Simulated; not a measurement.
# F_i (6-fold void) in LiTaF6 (R-3), charge +1, part 2 of 2

Wanted: the geometry of F_i (6-fold void) at charge +1 in LiTaF6 (R-3), and the states that it brings. We take a cell of 64 host atoms with 1 F put in.

Plane-wave PAW DFT, LDA; relaxation and single points of a defect supercell at fixed charge in a uniform background.

So far: The structure; Relaxation, LDA.

### Step 2. Relaxation, LDA (continued)

Level of this step: plane-wave PAW DFT, LDA; relaxation of all atoms of a defect supercell at fixed charge in a uniform background.

The steps of the relaxation:

```
step  energy less that of the first step (eV)  largest force component (eV/Å)
   1                                   0.0000                          3.2190
   2                                  -1.1918                          1.3352
   3                                  -1.5018                          0.4623
   4                                  -1.6435                          0.4418
   5                                  -1.8239                          0.9593
   6                                  -2.1116                          1.2522
   7                                  -2.4301                          1.0740
   8                                  -2.7009                          0.6896
   9                                  -2.7821                          0.3220
  10                                  -2.7105                          0.7834
  11                                  -2.8115                          0.0702
  12                                  -2.8144                          0.0656
  13                                  -2.8161                          0.0541
  14                                  -2.8168                          0.0471
  15                                  -2.8175                          0.0334
  16                                  -2.8180                          0.0191
  17                                  -2.8180                          0.0190
```

Relaxation step 10 was tried and not accepted.

The atoms that moved most (Å, from the sites as typed, ahead of the random displacement, the mean shift of all atoms taken out):

```
atom      dx      dy      dz  length
 F65   0.431   0.545  -0.749   1.022
 F40  -0.026  -0.183   0.198   0.270
Ta50   0.087   0.160  -0.131   0.224
 F44  -0.031   0.205  -0.081   0.223
Ta42   0.023  -0.194  -0.084   0.212
  F5   0.054   0.148  -0.102   0.188
 F23   0.047  -0.089  -0.128   0.162
 F29   0.092  -0.117  -0.054   0.158
```

The largest force component ends at 0.0190 eV/Å, within the tolerance of 0.02 eV/Å. The energy fell by 2.82 eV, counted from the randomly displaced start.

Neighbours of F65 at the end:

```
atom  distance (Å)
 F40         1.660
 F23         1.700
 F38         2.502
 F36         2.531
  F5         2.556
Li33         2.658
 F14         2.717
  F3         2.780
Ta50         2.828
```

Among the atoms that came to bonding distance: F23–F65 1.70 Å (from 2.08); F40–F65 1.66 Å (from 2.08).

### Step 3. Single point

Defect states can disperse in a cell of this size, so the energy is taken again at a 2×2×2 shifted mesh, on the relaxed structure. This run also reports how far each state near the gap is spread.

The sampling is now a 2×2×2 shifted mesh.

The input, qp1.point/input.yaml:

```yaml
crystal:
  checkpoint: "../qp1.relax_smeared.run"
  host: checkpoint
total_charge: 1
basis:
  ecutwfc: 420
  xc_grid: 2
hamiltonian:
  xc: lda
kpoints:
  mp_grid: { grid: [2, 2, 2], shift: [0.5, 0.5, 0.5] }
scf:
  occupations: { method: fermi_dirac, width: 0.01 }
  max_iter: 60
output:
  forces: true
  eigenvalues: true
  charged_corrections:
    epsilon: 2.33
    static_epsilon: [6.24, 6.24, 6.42]
    defect_position: [0.403011, 0.403011, 0.403011]
  eigenstates: { localisation: true }
  populations: true
  band_densities: [{ bands: [v1, v1] }, { bands: [c1, c1] }]
  write_density: true
  write_potential: true
  volumetric_format: npy
  elf: true
checkpoint:
  write: "../qp1.point.run"
  compress: false
  write_wavefunctions: false
  write_every: 100000
```

The run is started by

```bash
> dft run input.yaml --threads 4 --pin off --max-ram 6594MiB --backend cpu --events-out ev --progress --plain --runs-dir out
```

Numbers of over 12 decimals in the logs are rounded to 6 here.

Output:

```text
[...]
crystal.checkpoint: the structure is that of <dir>, a `relax` run, at its step 17: its result, under lda at a charge of 1 e; 65 atoms read, 0 with a starting moment; no density is read with it (checkpoint.read); crystal.structure_sha256 for this input is
[...]
Crystal: 65 atoms, lattice volume = 779.824 Å³
Basis set: ecut = 420 eV, 15251 PW (Γ), exchange–correlation on 144×144×144 points (8 copies of the dense FFT grid, shifted against one another)
Bands: 300, of which v1, the nominal top of the filled ones, is band 235 counted from 1 (234 counted from 0)
Symmetry: 1 space group operations
[...]
k-points: 4 of 8 (time reversal used)
[...]
SCF iter   1: F=—  HF=-118039.949833 eV  |F-HF|=—  |Δ(HF+E_count)|=         —  Δρ=1.97e-2  dr2=2.98e0  ethr=1.77e-3  ⟨swp⟩=6.8  Hψ=4221  notcnv=0  defer=138
[...]
SCF iter  13: F=-118039.036098 eV  HF=-118039.036098 eV  |F-HF|=8.88e-9  |Δ(HF+E_count)|=   2.69e-8  Δρ=1.57e-6  dr2=1.59e-8  ethr=2.13e-11  ⟨swp⟩=8.0  Hψ=6276  notcnv=0
SCF 1 converged in 13 iterations: F = -118039.036098 eV  dr2 = 1.59e-8
[...]
SCF converged after 13 iterations
Free energy (F): -118039.036098 eV
[...]
Internal energy: -118039.036098 eV  (E = F + TS)
E sigma→0 (E₀):  -118039.036098 eV
Fermi energy:    1.838269 eV
[...]
--- Forces (eV/Å), atoms counted from 1 ---
  atom   1  Li     0.00041822    -0.00653250     0.00257866
  atom   2  Ta     0.00526624    -0.00621455     0.00179243
  [... 6 atoms left out ...]
  atom   9  Li    -0.00073375    -0.00485446    -0.00218066
  [... 3 atoms left out ...]
  atom  13  F      0.00458948    -0.00798716    -0.00331050
  atom  14  F      0.00141114    -0.00105407    -0.00032857
  [... 2 atoms left out ...]
  atom  17  Li    -0.00391578    -0.00036038     0.00459661
  [... 1 atom left out ...]
  atom  19  F     -0.00743271    -0.00128401     0.00044673
  [... 3 atoms left out ...]
  atom  23  F     -0.00446935    -0.04898415     0.00633941
  [... 12 atoms left out ...]
  atom  36  F      0.00346418     0.00545960     0.00462751
  [... 3 atoms left out ...]
  atom  40  F     -0.01081969     0.01847930     0.01383131
  [... 17 atoms left out ...]
  atom  58  Ta     0.00138780     0.00912365     0.01336601
  [... 6 atoms left out ...]
  atom  65  F     -0.00975141     0.01789883    -0.00554521
  max |Σ_I F_I| component: 2.07e-5 eV/Å
--- Charged-cell corrections in eV (Makov–Payne, q = +1.000 e, ε = 2.330 of the electrons, [6.240, 6.240, 6.420] with the ions) ---
[...]
E_corr1          = +0.968640  (monopole, q²α_M/2εL)
  F Makov-Payne    = n/a  (the rows are of the electrons' constant alone; dft place-levels tells what screens the charge)
[...]
--- Band table (eV) ---
[...]
[... further k-points left out ...]
--- Löwdin populations: 65 sites ---
  site symbol       q [e]
     0     Li      2.2710
     1     Ta     10.9465
  [... 6 atoms left out ...]
     8     Li      2.2718
  [... 3 atoms left out ...]
    12      F      7.4201
    13      F      7.4195
  [... 2 atoms left out ...]
    16     Li      2.2696
  [... 1 atom left out ...]
    18      F      7.4251
  [... 3 atoms left out ...]
    22      F      7.2118
  [... 12 atoms left out ...]
    35      F      7.4286
  [... 3 atoms left out ...]
    39      F      7.1909
  [... 17 atoms left out ...]
    57     Ta     10.9510
  [... 6 atoms left out ...]
    64      F      7.0020
  spilling = 0.003836 (of n_electrons = 470.000000)
--- Band densities, each state counted as filled ---
  window                                       electrons  max residual (eV)  cut levels
  bands: [v1, v1]                               2.000000             2.2e-9           0
  bands: [c1, c1]                               2.000000             1.7e-4           0
```

Run time: 87 s. Hardware: 4 threads of Arm Neoverse V2, shared host; peak memory 4 GiB.

Under LDA at a 2×2×2 shifted mesh the largest force component on this structure is 0.05 eV/Å.

From eigenstates.tsv, first k-point; energies on the run's zero. The participation number counts the atoms that a state is spread over, of 65; bands count from 0.

```
spin  band  energy (eV)  occupation  participation  largest share on  share
both   229        0.796        2.00           29.8               F21   0.06
both   230        0.823        2.00           21.4               F46   0.09
both   231        0.838        2.00           25.3               F48   0.09
both   232        0.858        2.00           17.2                F7   0.11
both   233        0.864        2.00           26.1               F36   0.10
both   234        0.916        2.00           19.1               F21   0.10
both   235        2.777        0.00            3.1               F65   0.46
both   236        6.889        0.00            5.0              Ta42   0.34
both   237        6.915        0.00            4.7              Ta50   0.39
both   238        6.994        0.00            4.4              Ta50   0.42
both   239        7.007        0.00            4.2              Ta42   0.43
```

Under LDA at the first k-point of a 2×2×2 shifted mesh, the highest filled state is spread over 19 of 65 atoms, and the lowest empty one, 1.86 eV above it, is spread over 3 of 65 atoms.

Löwdin populations of the atoms near the centre, and their excess over far atoms of the same element, which can also hold differences between inequivalent host sites (the log counts sites from 0):

```
atom  distance from the centre (Å)  electrons  excess
 F65                          1.02      7.002  -0.414
 F40                          1.99      7.191  -0.225
 F23                          2.04      7.212  -0.205
 F19                          2.12      7.425   0.009
 F13                          2.13      7.420   0.004
 F14                          2.16      7.420   0.003
 F36                          2.28      7.429   0.012
Ta58                          2.62     10.951   0.005
```

Smooth density of the highest filled band in the ac plane at fractional y = 0.403, through the centre, with atoms of F within 0.45 Å of it.

Ten steps, logarithmic in the rise over the least value, from '_' (-0.01 × 1e-2 Å⁻³) to '@' (8.03 × 1e-2 Å⁻³), each cell a mean:
```
__________::----..__________________________________________
____..::::__......__________________________________________
____::++**--..______________________________________________
__..::**@@##--..____________________....____________________
____..--**##++::____________________..--::__________________
______....::::..______________________....__________________
____________________________________________________________
____....________________..______........____________________
__..::==--::..____..::::....____..--====::______..........__
__..::++**##++::__..--++==::..__..--++****==::____::----..__
____..::++@@%%++..__::==++==..____..--==@@@@**::__..--==::__
________::**##++::____::----::______..--%%@@##==..__..::::..
__________..----::..______....__________--++++==::__________
__....__________________________........__..::::..__________
__::--==::..__________......__..--======--..________________
__..==**++--..________..--==..__::++%%####++::______________
____::====--::..______..--++==....--**##****--..____________
______..........________..::--..__..::--::--::..________..__
____________________________..________..____________________
____......__________________________________________________
____::==++--..______________________________________________
____..==%%%%==..______________________....__________________
______..++%%++..______________________..::..________________
________::****==..______________________....________________
```
Columns run along a (10.6 Å), rows up along c (10.6 Å). Atoms in or near the plane, at fractional coordinates: F at (0.12, 0.32), F at (0.18, 0.06), F at (0.12, 0.82), F at (0.17, 0.58), F at (0.63, 0.32), F at (0.68, 0.05), F at (0.63, 0.79), F at (0.68, 0.57), F at (0.45, 0.31).

Smooth density of the lowest empty band in the ac plane at fractional y = 0.403, through the centre, with atoms of F within 0.45 Å of it.

Ten steps, logarithmic in the rise over the least value, from '_' (0.0 Å⁻³) to '@' (1.9 Å⁻³), each cell a mean:
```
____________________________________________________________
____________________________________________________________
____________________________________________________________
____________________________________________________________
____________________________________________________________
____________________________________________________________
____________________________________________________________
____________________________________________________________
____________________________________________________________
____________________________________________________________
____________________________________________________________
____________________________________________________________
____________________________________________________________
____________________________________________________________
____________________________________________________________
____________________::==++--________________________________
____________________..++@@@@++______________________________
______________________::**@@##::____________________________
________________________..--==..____________________________
____________________________________________________________
____________________________________________________________
____________________________________________________________
____________________________________________________________
____________________________________________________________
```
Columns run along a (10.6 Å), rows up along c (10.6 Å). Atoms in or near the plane, at fractional coordinates: F at (0.12, 0.32), F at (0.18, 0.06), F at (0.12, 0.82), F at (0.17, 0.58), F at (0.63, 0.32), F at (0.68, 0.05), F at (0.63, 0.79), F at (0.68, 0.57), F at (0.45, 0.31).

ELF in the ac plane at fractional y = 0.403, through the centre, with atoms of F within 0.45 Å of it. It is the smooth field of the valence electrons, not physical close to the nuclei.

Ten even steps from '_' (0.00) to '@' (0.84), each cell a mean:
```
__..::....++%%%%**--____..::....==++--::**%%@@##--__________
..--====::..::----..____________..::::....--++==::__________
::**%%@@%%++..________________..==****++--..________________
..++@@@@%%@@**::______________..++%%@@@@%%++..______________
__::**@@@@@@@@++________________::##@@@@@@%%==______________
____..++%%@@%%++________..________::**@@@@@@++..____________
________..--==::____________________..--****--______________
__..====--________..==--::________::::..__..____..====::____
__::##@@@@##--____--##%%**--..__..++%%%%**::____::##%%**--..
::::++@@%%@@%%==__..**%%%%++::::::==%%@@@@%%==__..++%%%%++::
====--**%%##@@%%--__::**##**--==++--**%%##@@%%--__::++##++--
--++--::**@@@@@@++____..--==::--++==::**@@@@@@**..__..--==::
....::....==****--__________..__::::....++##%%**::__________
..--====--......____..::..______::====--....::::..__________
::##@@@@%%**::____..++%%##++..__++%%@@%%**::________________
..**@@%%%%@@##::__..**@@@@@@##..::%%@@%%@@##--______________
__::**@@@@@@@@++____::##%%%%@@**..==%%@@@@@@**..____________
____..++%%@@%%++..____::**##@@@@--__--##@@@@**::____________
________..--==::________..--****--____..==++--______________
____::--::__________....____....____....________..----::____
__..++%%%%##--____::++**++::____..--**##++::____::**##**--..
::..==%%%%@@%%++__..++%%%%++::....==%%@@@@%%==____==####++::
====::**%%##%%%%==__::**%%**--------**%%##@@%%--__..==**++--
--==--::##%%@@@@##..__::++++--==**++--##%%%%@@##..__..----::
```
Columns run along a (10.6 Å), rows up along c (10.6 Å). Atoms in or near the plane, at fractional coordinates: F at (0.12, 0.32), F at (0.18, 0.06), F at (0.12, 0.82), F at (0.17, 0.58), F at (0.63, 0.32), F at (0.68, 0.05), F at (0.63, 0.79), F at (0.68, 0.57), F at (0.45, 0.31).

From the caveats of place-levels on the LDA run of this state at a 2×2×2 shifted mesh, each cut to its opening words:

- charge +1: how wide its charge is, is not read beside other atoms or cores, and a band state would take no correction
- charge +1: its alignment with the host at atomic sites is doubtful: the mean over the far sites moves by -0.3614 eV from their farther parts to their nearer, more than [...]

### Step 4. Outcome

| Quantity | Value |
| --- | --- |
| charge | +1 |
| total moment | none, the run has no spin polarisation |
| energy gained in the first finished relaxation of this state as set up | 2.82 eV, from the start as set up |
| largest displacement from the places given at the start | 1.02 Å |
| neighbours of F65 | F 1.66, F 1.70, F 2.50, F 2.53, F 2.56, Li 2.66, F 2.72 Å |
| correction by place-levels, image charge and alignment (LDA) | 0.36 eV |
| highest filled state at the first k-point | spread over 19 of 65 atoms |
| lowest empty state at the first k-point | 1.86 eV above it, spread over 3 of 65 atoms |

**Reading.** At charge +1 the cell relaxes by 2.82 eV from its start (a figure that depends in part on that start) in its first finished relaxation; after the last one (LDA) atoms stand up to 1.02 Å from the places given at the start; at the first k-point the highest filled state is spread over 19 of 65 atoms and the lowest empty one lies 1.86 eV above it. place-levels (LDA) holds charge +1 at 0 μB, and puts (+1/0) at 0.63 eV above the valence top, with a gap of 6.56 eV. The energy fell by 2.818 eV from the randomly displaced start; against the sites as typed, F65 ends farthest off, by 1.02 Å, once the mean shift is taken out. F65 ends 1.02 Å from where it was put, so the defect's name tells the start alone. Fixed occupations did not converge here, and a width of 0.01 eV did. What this leaves open: LDA makes the gap too small and tends to spread out bound carriers; spin–orbit coupling, which can matter with heavy atoms, is left out.

[Logs are printed without paths, hosts, clocks, repeated set-up lines and the standing remarks that a program may print on its own settings, such as how far it seeks lower states.]

[Hosts, paths, dates, database ids (printed as entryN), source tags and the programs' standing remarks are cut or masked in the printed files.]

[A defect's name tells the site on which it was built; relaxed atoms can leave that site.]

[For some hosts the program warned that the k-mesh of the response run may be too coarse for force constants and the static dielectric constant; such warnings are not shown here.]
